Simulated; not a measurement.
**The substitutional impurity Se_C in SiC (P6_3mc) at charge +1**

How does the lattice of SiC (P6_3mc) respond to Se_C at charge +1, and which states lie at the filling edge? The model is a cell of 108 host atoms with 1 C taken out and 1 Se put in.

Calculated with an electronic-structure code; plane-wave PAW DFT, r2SCAN; relaxation and single points of a defect supercell at fixed charge in a uniform background.

### 1. Set-up

The cell holds 108 atoms: 54 Si, 53 C and 1 Se. Its edges and angles: a = 9.236 Å, b = 9.236 Å, c = 15.108 Å, α = 90.0°, β = 90.0°, γ = 120.0°. It derives from SiC (space group P6_3mc). Nearest the centre at fractional (0.556, 0.444, 0.542): Se59 at 0.00 Å, Si89 at 1.89 Å, Si53 at 1.89 Å, Si101 at 1.89 Å, Si51 at 1.89 Å, C23 at 3.08 Å, C47 at 3.08 Å, C11 at 3.08 Å. The cell carries charge +1.

The host's dielectric constants go in as inputs: (7.09, 7.09, 7.35) for the electrons alone, (10.43, 10.43, 10.95) with the ions, computed on the host (DFPT, PBEsol, on the r2SCAN cell), and a cell off the functional's own equilibrium shifts the ionic part.

The cell's shortest repeat is 9.2 Å.

The run is spin-polarised, with the moment locked to 1 μB.

### 2. Relaxing the atoms, r2SCAN

Random displacements of about 0.05 Å break the site symmetry at the start, so that the relaxation can reach a distorted minimum if there is one. Forces are taken at one point at (¼, ¼, ¼). The cell holds 1 electron fewer than the neutral one, with a uniform background that keeps it neutral on the whole. The electron count is odd, so at least one spin is unpaired; this run locks the moment at 1 μB.

qp1_M1.relax/input.yaml

```yaml
crystal:
  lattice:
    - [9.23599493, 0.0, 0.0]
    - [-4.61799746, 7.99860624, 0.0]
    - [0.0, 0.0, 15.1078644]
  atoms:
    - { symbol: Si, position: [0.11111111, 0.22222222, 0.8329854] }
    - { symbol: Si, position: [0.22222222, 0.11111111, 0.3329854] }
    - { symbol: Si, position: [0.22222222, 0.11111111, 0.66650102] }
[... 1 atom line left out ...]
    - { symbol: Si, position: [0.0, 0.0, 0.49972248] }
[... 3 atom lines left out ...]
    - { symbol: C, position: [0.11111111, 0.22222222, 0.70799668] }
[... 1 atom line left out ...]
    - { symbol: C, position: [0.22222222, 0.11111111, 0.54152848] }
[... 2 atom lines left out ...]
    - { symbol: Si, position: [0.22222222, 0.44444444, 0.3329854] }
    - { symbol: Si, position: [0.22222222, 0.44444444, 0.66650102] }
[... 1 atom line left out ...]
    - { symbol: Si, position: [0.0, 0.33333333, 0.49972248] }
[... 5 atom lines left out ...]
    - { symbol: C, position: [0.22222222, 0.44444444, 0.54152848] }
[... 5 atom lines left out ...]
    - { symbol: Si, position: [0.0, 0.66666667, 0.49972248] }
[... 2 atom lines left out ...]
    - { symbol: C, position: [0.0, 0.66666667, 0.37436694] }
[... 4 atom lines left out ...]
    - { symbol: Si, position: [0.44444444, 0.22222222, 0.8329854] }
    - { symbol: Si, position: [0.55555556, 0.11111111, 0.3329854] }
    - { symbol: Si, position: [0.55555556, 0.11111111, 0.66650102] }
[... 1 atom line left out ...]
    - { symbol: Si, position: [0.33333333, 0.0, 0.49972248] }
[... 2 atom lines left out ...]
    - { symbol: C, position: [0.33333333, 0.0, 0.37436694] }
    - { symbol: C, position: [0.44444444, 0.22222222, 0.70799668] }
[... 1 atom line left out ...]
    - { symbol: C, position: [0.55555556, 0.11111111, 0.54152848] }
[... 1 atom line left out ...]
    - { symbol: Si, position: [0.44444444, 0.55555556, 0.8329854] }
    - { symbol: Si, position: [0.55555556, 0.44444444, 0.3329854] }
    - { symbol: Si, position: [0.55555556, 0.44444444, 0.66650102] }
[... 1 atom line left out ...]
    - { symbol: Si, position: [0.33333333, 0.33333333, 0.49972248] }
[... 2 atom lines left out ...]
    - { symbol: C, position: [0.33333333, 0.33333333, 0.37436694] }
    - { symbol: C, position: [0.44444444, 0.55555556, 0.70799668] }
[... 1 atom line left out ...]
    - { symbol: Se, position: [0.55555556, 0.44444444, 0.54152848] }
[... 2 atom lines left out ...]
    - { symbol: Si, position: [0.55555556, 0.77777778, 0.3329854] }
    - { symbol: Si, position: [0.55555556, 0.77777778, 0.66650102] }
[... 1 atom line left out ...]
    - { symbol: Si, position: [0.33333333, 0.66666667, 0.49972248] }
[... 2 atom lines left out ...]
    - { symbol: C, position: [0.33333333, 0.66666667, 0.37436694] }
[... 2 atom lines left out ...]
    - { symbol: C, position: [0.55555556, 0.77777778, 0.54152848] }
[... 5 atom lines left out ...]
    - { symbol: Si, position: [0.66666667, 0.0, 0.49972248] }
[... 3 atom lines left out ...]
    - { symbol: C, position: [0.77777778, 0.22222222, 0.70799668] }
[... 3 atom lines left out ...]
    - { symbol: Si, position: [0.77777778, 0.55555556, 0.8329854] }
    - { symbol: Si, position: [0.88888889, 0.44444444, 0.3329854] }
    - { symbol: Si, position: [0.88888889, 0.44444444, 0.66650102] }
[... 1 atom line left out ...]
    - { symbol: Si, position: [0.66666667, 0.33333333, 0.49972248] }
[... 2 atom lines left out ...]
    - { symbol: C, position: [0.66666667, 0.33333333, 0.37436694] }
    - { symbol: C, position: [0.77777778, 0.55555556, 0.70799668] }
[... 1 atom line left out ...]
    - { symbol: C, position: [0.88888889, 0.44444444, 0.54152848] }
[... 2 atom lines left out ...]
    - { symbol: Si, position: [0.88888889, 0.77777778, 0.3329854] }
    - { symbol: Si, position: [0.88888889, 0.77777778, 0.66650102] }
[... 1 atom line left out ...]
    - { symbol: Si, position: [0.66666667, 0.66666667, 0.49972248] }
[... 2 atom lines left out ...]
    - { symbol: C, position: [0.66666667, 0.66666667, 0.37436694] }
    - { symbol: C, position: [0.77777778, 0.88888889, 0.70799668] }
[... 1 atom line left out ...]
    - { symbol: C, position: [0.88888889, 0.77777778, 0.54152848] }
    - { symbol: C, position: [0.77777778, 0.88888889, 0.04152848] }
  host:
    repeats: [3, 3, 1]
    atoms:
      - { symbol: Si, position: [0.33333333, 0.66666667, 0.8329854] }
      - { symbol: Si, position: [0.66666667, 0.33333333, 0.3329854] }
      # ... 10 more atoms of the perfect host
total_charge: 1
basis:
  ecutwfc: 500
  xc_grid: 2
hamiltonian:
  xc: r2scan
  pseudopotentials: { kind: paw, paw: { folder: soft_1 } }
kpoints:
  mp_grid: { grid: [1, 1, 1], shift: [0.25, 0.25, 0.25] }
magnetization:
  spin_polarized: true
  initial_magnetization: 1
  spin_locking: { lock_magnetization: hard }
scf:
  occupations: { method: fixed }
  max_iter: 100
output:
  forces: true
  charged_corrections:
    epsilon: [7.09, 7.09, 7.35]
    static_epsilon: [10.43, 10.43, 10.95]
    defect_position: [0.555556, 0.444444, 0.541528]
relax:
  f_tol: 0.02
  max_steps: 80
  random_displacement: { amplitude: 0.05, seed: 8454 }
checkpoint:
  write: "../qp1_M1.relax.run"
  compress: false
  write_wavefunctions: true
  write_every: 100000
```

On the command line:

```console
> dft run input.yaml --threads 4 --pin off --max-ram 15073MiB --backend cpu --events-out ev --progress --plain --runs-dir out
```

Numbers of over 12 decimals in the logs are rounded to 6 here.

What it wrote:

```text
[... repeated set-up lines and file paths are left out, and long positions are rounded to six places ...]
Warning: This run holds its total moment fixed (magnetization.spin_locking.lock_magnetization: hard) and mixes its density by anderson or broyden (scf.mixing.algorithm, typed or taken by auto). [...]
Engine: dft, x86_64-unknown-linux-gnu
Pseudopotentials: kind: paw
Pseudopotential: Si, paw, valence charge 4, recommended cutoff 500 eV (meta_gga), soft_1/Si.paw
Pseudopotential: C, paw, valence charge 4, recommended cutoff 500 eV (meta_gga), soft_1/C.paw
Pseudopotential: Se, paw, valence charge 16, recommended cutoff 500 eV (meta_gga), soft_1/Se.paw
Functional definition: r2SCAN
  parameter k0 = 0.174
  parameter k1 = 0.065
  parameter a1 = 4.9479
  exchange = r2scan_x(k0 = k0, k1 = k1, a1 = a1)
  correlation = r2scan_c
Crystal: 108 atoms, lattice volume = 1116.095 Å³
Basis set: ecut = 500 eV, 28399 PW (Γ), exchange–correlation on 144×144×240 points (8 copies of the dense FFT grid, shifted against one another)
Bands: 330, of which v1, the nominal top of the filled ones, is band 222 counted from 1 (221 counted from 0)
Symmetry: 1 space group operations
k-points: 1
Non-local potential: Si, projectors of the file, l = 0: 2, l = 1: 2, l = 2: 1
Non-local potential: C, projectors of the file, l = 0: 2, l = 1: 2, l = 2: 1
Non-local potential: Se, projectors of the file, l = 0: 2, l = 1: 2, l = 2: 3, l = 3: 1
PAW form: soft (Blöchl's): semilocal exchange-correlation on the pseudo side does not see the compensation charge
PAW frozen core: Si, regenerated for the run's functional (the file was generated under x = pbe(κ = 0.804, μ = 0.219515), c = pbe(β = 0.066725))
PAW frozen core: C, regenerated for the run's functional (the file was generated under x = pbe(κ = 0.804, μ = 0.219515), c = pbe(β = 0.066725))
PAW frozen core: Se, regenerated for the run's functional (the file was generated under x = pbe(κ = 0.804, μ = 0.219515), c = pbe(β = 0.066725))
PAW one-centre angular grid: Si, 302 points (default); XC on 160 Gauss nodes
PAW one-centre angular grid: C, 302 points (default); XC on 219 of its mesh's 2255 points in the sphere
PAW one-centre angular grid: Se, 590 points (default); XC on 160 Gauss nodes
Initial density: superposition of atomic densities (chi_scale 0.1, normalization cell)
Starting moments: Σ|m| = 1 μB on 108 of 108 sites
Initial wavefunctions: pseudopotential atomic-orbital guess
Functional: x = r2scan, c = r2scan; τ floored in thin density (d = 2e-4 eV/Å³)
SCF iter   1: F=—  HF=-53430.323226 eV  |F-HF|=—  |Δ(HF+E_count)|=         —  Δρ=7.25e-2 (↑7.20e-2 ↓7.25e-2)  dr2=2.95e2  dr2_τ=7.43e0  dr2_m=1.28e-2  M=1.000 μB ∫|m|=1.003 μB  β_m=1.20  ethr=3.10e-3  ⟨swp⟩=5.0  Hψ=2244  notcnv=0  defer=208
preconditioner: auto → Resta (q_TF=auto, 2.339 Å⁻¹)  ε∞=3.8  [insulator: Δε(μ)=0.230 eV  Ē_g=13.777 eV  n_scr=244 (ndim 8)  ℏωp=23.1 eV  f_vac=0.000  ε∞_Penn≈3.8]
spin=Collinear: Resta preconditioning applied to the charge; magnetization (m = ρ↑ − ρ↓) channel mixes plain (no charge-response kernel on spin).
SCF iter   2: F=—  HF=-53372.362761 eV  |F-HF|=—  |Δ(HF+E_count)|=    5.80e1  Δρ=4.19e-2 (↑4.19e-2 ↓4.19e-2)  dr2=9.49e1  dr2_τ=4.03e-1  dr2_m=1.99e-3  M=1.000 μB ∫|m|=1.120 μB  β_m=1.20  ethr=3.10e-3  ⟨swp⟩=3.0  Hψ=1121  notcnv=0  defer=211  κ⁻¹=1.0e0(r=1)
SCF iter   3: F=—  HF=-53354.657823 eV  |F-HF|=—  |Δ(HF+E_count)|=    1.77e1  Δρ=1.59e-2 (↑1.59e-2 ↓1.59e-2)  dr2=7.95e0  dr2_τ=3.61e-2  dr2_m=8.10e-4  M=1.000 μB ∫|m|=1.296 μB  β_m=1.20  ethr=3.10e-3  ⟨swp⟩=3.5  Hψ=1127  notcnv=0  defer=212  κ⁻¹=5.9e-2(r=2)
SCF iter   4: F=—  HF=-53355.401838 eV  |F-HF|=—  |Δ(HF+E_count)|=   7.44e-1  Δρ=1.06e-2 (↑1.06e-2 ↓1.05e-2)  dr2=2.91e0  dr2_τ=1.49e-2  dr2_m=3.54e-4  M=1.000 μB ∫|m|=1.228 μB  β_m=1.20  ethr=1.79e-3  ⟨swp⟩=3.0  Hψ=932  notcnv=0  defer=212  κ⁻¹=3.6e-3(r=3)
SCF iter   5: F=—  HF=-53355.881116 eV  |F-HF|=—  |Δ(HF+E_count)|=   4.79e-1  Δρ=1.20e-3 (↑1.10e-3 ↓1.20e-3)  dr2=7.44e-2  dr2_τ=4.50e-4  dr2_m=7.42e-4  M=1.000 μB ∫|m|=1.237 μB  β_m=1.20  ethr=6.56e-4  ⟨swp⟩=4.5  Hψ=898  notcnv=0  defer=212  κ⁻¹=7.2e-5(r=4)
SCF iter   6: F=—  HF=-53355.880618 eV  |F-HF|=—  |Δ(HF+E_count)|=   4.98e-4  Δρ=7.64e-4 (↑7.64e-4 ↓7.63e-4)  dr2=2.18e-2  dr2_τ=1.28e-4  dr2_m=3.65e-5  M=1.000 μB ∫|m|=1.180 μB  β_m=1.20  ethr=1.68e-5  ⟨swp⟩=4.0  Hψ=1020  notcnv=0  defer=213  κ⁻¹=6.8e-5(r=5)
SCF iter   7: F=—  HF=-53355.884656 eV  |F-HF|=—  |Δ(HF+E_count)|=   4.04e-3  Δρ=3.77e-4 (↑3.77e-4 ↓3.57e-4)  dr2=3.65e-3  dr2_τ=2.53e-5  dr2_m=4.60e-5  M=1.000 μB ∫|m|=1.187 μB  β_m=1.20  ethr=4.93e-6  ⟨swp⟩=3.5  Hψ=905  notcnv=0  defer=213  κ⁻¹=5.3e-6(r=6)
SCF iter   8: F=—  HF=-53355.885189 eV  |F-HF|=—  |Δ(HF+E_count)|=   5.34e-4  Δρ=2.08e-4 (↑2.06e-4 ↓2.08e-4)  dr2=1.04e-3  dr2_τ=7.19e-6  dr2_m=7.83e-6  M=1.000 μB ∫|m|=1.177 μB  β_m=1.20  ethr=8.23e-7  ⟨swp⟩=2.0  Hψ=1107  notcnv=0  defer=213  κ⁻¹=2.8e-6(r=7)
SCF iter   9: F=—  HF=-53355.885753 eV  |F-HF|=—  |Δ(HF+E_count)|=   5.64e-4  Δρ=4.10e-5 (↑4.10e-5 ↓4.01e-5)  dr2=5.26e-5  dr2_τ=4.28e-7  dr2_m=3.14e-6  M=1.000 μB ∫|m|=1.177 μB  β_m=1.20  ethr=2.34e-7  ⟨swp⟩=2.0  Hψ=1011  notcnv=0  defer=213  κ⁻¹=4.6e-7(r=8)
SCF iter  10: F=—  HF=-53355.885767 eV  |F-HF|=—  |Δ(HF+E_count)|=   1.42e-5  Δρ=2.06e-5 (↑1.96e-5 ↓2.06e-5)  dr2=1.42e-5  dr2_τ=6.54e-8  dr2_m=1.50e-7  M=1.000 μB ∫|m|=1.177 μB  β_m=1.20  ethr=2.26e-9  ⟨swp⟩=4.5  Hψ=1988  notcnv=0  κ⁻¹=1.4e-7(r=8)
SCF iter  11: F=—  HF=-53355.885762 eV  |F-HF|=—  |Δ(HF+E_count)|=   5.57e-6  Δρ=9.67e-6 (↑9.67e-6 ↓9.24e-6)  dr2=2.30e-6  dr2_τ=1.95e-8  dr2_m=5.31e-8  M=1.000 μB ∫|m|=1.177 μB  β_m=1.20  ethr=2.26e-9  ⟨swp⟩=3.5  Hψ=1771  notcnv=0  κ⁻¹=4.4e-7(r=8)
SCF iter  12: F=-53355.885762 eV  HF=-53355.885762 eV  |F-HF|=2.04e-7  |Δ(HF+E_count)|=   3.39e-8  Δρ=5.07e-6 (↑5.07e-6 ↓5.03e-6)  dr2=7.45e-7  dr2_τ=5.26e-9  dr2_m=3.20e-9  M=1.000 μB ∫|m|=1.177 μB  ethr=5.19e-10  ⟨swp⟩=3.5  Hψ=1524  notcnv=0
SCF 1 converged in 12 iterations: F = -53355.885762 eV  dr2 = 7.45e-7
  greatest PAW one-centre occupation: 1.000 electrons in one spin orbital (limit 2), on the Se atom at site 58 (counted from 0), in its partial waves of l = 2
relax step   1: F+E_penalty+E_count = -53355.88576206 eV  Δ(F+E_penalty+E_count) = +0.000e0 eV  max|allowed force component| = 1.865e1 eV/Å  Δτ_max = 0.0000 Å  (12 SCF iters, dr2 threshold 1.00e-5 eV, accepted)
[... the SCF cycles and remarks between the steps are left out from here to the last step ...]
[...]
relax step   7: F+E_penalty+E_count = -53369.24440510 eV  Δ(F+E_penalty+E_count) = -2.220e-4 eV  max|allowed force component| = 2.489e-2 eV/Å  Δτ_max = 0.0023 Å  (7 SCF iters, accepted)
SCF iter   1: F=—  HF=-53369.244878 eV  |F-HF|=—  |Δ(HF+E_count)|=         —  Δρ=1.43e-5 (↑1.43e-5 ↓1.40e-5)  dr2=9.17e-6  dr2_τ=1.29e-6  dr2_m=1.49e-7  M=1.000 μB ∫|m|=1.185 μB  β_m=1.20  ethr=3.47e-8  ⟨swp⟩=4.5  Hψ=1247  notcnv=0  defer=213
SCF iter   2: F=—  HF=-53369.244441 eV  |F-HF|=—  |Δ(HF+E_count)|=   4.38e-4  Δρ=1.03e-5 (↑1.03e-5 ↓9.92e-6)  dr2=4.32e-6  dr2_τ=6.28e-9  dr2_m=1.29e-8  M=1.000 μB ∫|m|=1.185 μB  β_m=1.20  ethr=2.07e-9  ⟨swp⟩=2.0  Hψ=1105  notcnv=0  defer=208  κ⁻¹=1.0e0(r=1)
SCF iter   3: F=—  HF=-53369.244440 eV  |F-HF|=—  |Δ(HF+E_count)|=   3.20e-7  Δρ=5.44e-6 (↑5.33e-6 ↓5.44e-6)  dr2=1.07e-6  dr2_τ=2.54e-9  dr2_m=7.15e-10  M=1.000 μB ∫|m|=1.185 μB  β_m=1.20  ethr=9.74e-10  ⟨swp⟩=2.5  Hψ=946  notcnv=0  defer=208  κ⁻¹=1.9e-1(r=2)
SCF iter   4: F=—  HF=-53369.244440 eV  |F-HF|=—  |Δ(HF+E_count)|=   4.78e-8  Δρ=2.11e-6 (↑1.92e-6 ↓2.11e-6)  dr2=1.75e-7  dr2_τ=4.39e-10  dr2_m=1.08e-9  M=1.000 μB ∫|m|=1.185 μB  β_m=1.20  ethr=2.41e-10  ⟨swp⟩=2.0  Hψ=882  notcnv=0  defer=208  κ⁻¹=1.3e-2(r=3)
SCF iter   5: F=-53369.244440 eV  HF=-53369.244440 eV  |F-HF|=5.54e-9  |Δ(HF+E_count)|=   4.80e-8  Δρ=8.22e-7 (↑8.22e-7 ↓7.76e-7)  dr2=2.47e-8  dr2_τ=8.77e-11  dr2_m=3.55e-10  M=1.000 μB ∫|m|=1.185 μB  ethr=2.26e-11  ⟨swp⟩=4.5  Hψ=1880  notcnv=0
SCF 8 converged in 5 iterations: F = -53369.244440 eV  dr2 = 2.47e-8
relax step   8: F+E_penalty+E_count = -53369.24444037 eV  Δ(F+E_penalty+E_count) = -3.527e-5 eV  max|allowed force component| = 2.095e-3 eV/Å  Δτ_max = 0.0015 Å  (5 SCF iters, accepted)
NSCF: frozen V_eff on 1 k-points
the band table was solved once a step of the walk had ended and its energy, with any forces and stress, was formed, with the checks that follow a solve (3477 applications of the Hamiltonian). They found nothing against the state; [...]
iter 1 solved again at ethr=5.58e-12 eV; its pass at ethr=3.10e-3 eV (dr2=2.47e-8 eV) is discarded
SCF iter   1: F=—  HF=-53369.244440 eV  |F-HF|=—  |Δ(HF+E_count)|=         —  Δρ=8.22e-7 (↑8.22e-7 ↓7.76e-7)  dr2=2.47e-8  dr2_τ=8.77e-11  dr2_m=3.55e-10  M=1.000 μB ∫|m|=1.185 μB  β_m=1.20  ethr=5.58e-12  ⟨swp⟩=1.0  Hψ=1834  notcnv=0
SCF iter   2: F=-53369.244440 eV  HF=-53369.244440 eV  |F-HF|=5.58e-9  |Δ(HF+E_count)|=   5.76e-9  Δρ=6.33e-7 (↑6.33e-7 ↓6.02e-7)  dr2=1.37e-8  dr2_τ=4.16e-11  dr2_m=4.09e-11  M=1.000 μB ∫|m|=1.185 μB  ethr=5.57e-12  ⟨swp⟩=2.5  Hψ=1234  notcnv=0
SCF 9 converged in 2 iterations: F = -53369.244440 eV  dr2 = 1.37e-8
NSCF: frozen V_eff on 1 k-points
the band table was solved once a step of the walk had ended and its energy, with any forces and stress, was formed, with the checks that follow a solve (2133 applications of the Hamiltonian). They found nothing against the state; [...]
SCF converged after 2 iterations
Stability not checked: this state was not tested for a lower state beside it, because the mixer in use, unlike msr1, does not test its closes by its own steps (another_mixer; see scf.mixing.algorithm and scf.lower_state_search)
Magnetization: 1.0000 μB (222.0000 up, 221.0000 down)
Absolute magnetization: 1.1887 μB (∫|ρ↑−ρ↓|, with the PAW one-centre terms)
Spin contamination: 0.0036 ħ² per cell (⟨S²⟩ above its minimum at these occupations)
Per-site moments (μB) at R_I (Å): [(0.00120432, 0.775007), (0.00212994, 0.769061), (0.00432398, 0.773377), [... 105 left out ...]
Free energy (F): -53369.244440 eV
Harris-Foulkes:  -53369.244440 eV  (|F-HF|=5.58e-9)
Internal energy: -53369.244440 eV  (E = F + TS)
E sigma→0 (E₀):  -53369.244440 eV
Fermi energy:    11.802764 (↑ 11.802764, ↓ 9.298223) eV
--- Per-component energies (eV) ---
  E_band       = 1032.275536
  E_kinetic    = 7244.333189
  E_local      = -8250.029018  (includes V_loc(G=0)·N_el)
  E_nonlocal   = 2002.254514
  E_hartree    = 3414.582239
  E_xc         = -5512.251217
  E_vxc        = -6395.904616  (∫ρ·V_xc dr)
  E_paw        = -35513.886063  (= ΣΔE_a)
  E_vpaw       = -695.081574  (= ΣTr[D̂ρ^β])
  E_aug_tail   = 0.000810  (compensation charges beyond the density's cutoff)
  E_vtau       = 297.538409  (kinetic-family band-sum trace: ∫τ·v_τ [+ j·A + Jᵃ·Aᵃ] dr)
  E_ewald      = -16747.043731
  E_core_change = -7.205163  (= ΣΔE_core)
  E_smearing   = -0.000000  (= −TS)
  E_closure    = 0.000000  (closes the sum)
  E_deformation_potential = 18.260140  (in the stress; not in F)
  Σ components = -53369.244440   (vs F -53369.244440, Δ=0.00e0)
--- Forces (eV/Å), atoms counted from 1 ---
  atom   1  Si     0.00030535    -0.00026370    -0.00040443
  atom   2  Si     0.00010875     0.00000367     0.00024746
  [... 8 atoms left out ...]
  atom  11  C     -0.00106934    -0.00022810    -0.00089363
  [... 11 atoms left out ...]
  atom  23  C     -0.00024654     0.00021991    -0.00130776
  [... 23 atoms left out ...]
  atom  47  C      0.00068175    -0.00138095    -0.00019448
  [... 3 atoms left out ...]
  atom  51  Si    -0.00004050     0.00056075     0.00179939
  [... 1 atom left out ...]
  atom  53  Si     0.00177097     0.00060163    -0.00003974
  [... 5 atoms left out ...]
  atom  59  Se    -0.00071973    -0.00067204    -0.00180281
  [... 11 atoms left out ...]
  atom  71  C     -0.00038455    -0.00019448     0.00032022
  [... 17 atoms left out ...]
  atom  89  Si    -0.00094118     0.00034907    -0.00061529
  [... 11 atoms left out ...]
  atom 101  Si     0.00032136     0.00069136    -0.00159676
  [... 5 atoms left out ...]
  atom 107  C     -0.00020725     0.00081859    -0.00035072
  [... 1 atom left out ...]
  max |Σ_I F_I| component: 3.74e-2 eV/Å
--- Charged-cell corrections in eV (Makov–Payne, q = +1.000 e, ε = [10.430, 10.430, 10.950]) ---
  F (periodic)     = -53369.244440  (uncorrected; the corrections below are reported, never added to it)
  E_corr1          = +0.166523  (monopole, q²α_M/2ε̄L, of the cell on which ε is isotropic)
  F Makov-Payne    = -53369.077918  (F + E_corr1; no measured alignment; for a localised charge, not one spread in a band: unchecked)
  no potential alignment in this run, which stands beside a crystal: run the host's input off dft write-host-input, and read the two finished runs by dft place-levels (neither reads a slab, a wire or a sheet, whose cell leaves a vacuum)
--- Band table (eV) ---
  k-point 0 ↑: bands = ["-39.4637", "-39.4609", "-39.4528", "-39.4493", [... 322 left out ...] "18.2634", "18.2988", "18.3400", "18.3564"]
  k-point 0 ↓: bands = ["-39.4568", "-39.4560", "-39.4488", "-39.4429", [... 322 left out ...] "18.2798", "18.3197", "18.3558", "18.3751"]
--- Relaxed structure (8 steps of the walk, 8 accepted, 0 SCFs on fresh bases) ---
  F+E_penalty+E_count = -53369.24444037 eV   max|allowed force component| = 2.095e-3 eV/Å
  atoms:
    - { symbol: Si, position: [0.111579, 0.221803, 0.833767] }
    - { symbol: Si, position: [0.220104, 0.110059, 0.330182] }
    [... 8 atoms left out ...]
    - { symbol: C, position: [0.219071, 0.107204, 0.542593] }
    [... 11 atoms left out ...]
    - { symbol: C, position: [0.219100, 0.446184, 0.542282] }
    [... 23 atoms left out ...]
    - { symbol: C, position: [0.554040, 0.108342, 0.541944] }
    [... 3 atoms left out ...]
    - { symbol: Si, position: [0.556103, 0.444495, 0.694416] }
    [... 1 atom left out ...]
    - { symbol: Si, position: [0.290647, 0.312702, 0.491484] }
    [... 5 atoms left out ...]
    - { symbol: Se, position: [0.553972, 0.446611, 0.543962] }
    [... 11 atoms left out ...]
    - { symbol: C, position: [0.554444, 0.781511, 0.542268] }
    [... 17 atoms left out ...]
    - { symbol: Si, position: [0.684877, 0.315547, 0.492156] }
    [... 11 atoms left out ...]
    - { symbol: Si, position: [0.687951, 0.709923, 0.491516] }
    [... 5 atoms left out ...]
    - { symbol: C, position: [0.893454, 0.781539, 0.542625] }
    [... 1 atom left out ...]
```

It took 10 min on 4 threads of Intel Xeon Platinum 8259CL at 2.50GHz (Skylake/Cascade Lake), shared host; peak memory 5.5 GiB.

(Continued in part 2 of 2.)

[Logs are printed without paths, hosts, clocks, repeated set-up lines and the standing remarks that a program may print on its own settings, such as how far it seeks lower states.]

[Hosts, paths, dates, database ids (printed as entryN), source tags and the programs' standing remarks are cut or masked in the printed files.]

[A defect's name tells the site on which it was built; relaxed atoms can leave that site.]

[For some hosts the program warned that the k-mesh of the response run may be too coarse for force constants and the static dielectric constant; such warnings are not shown here.]
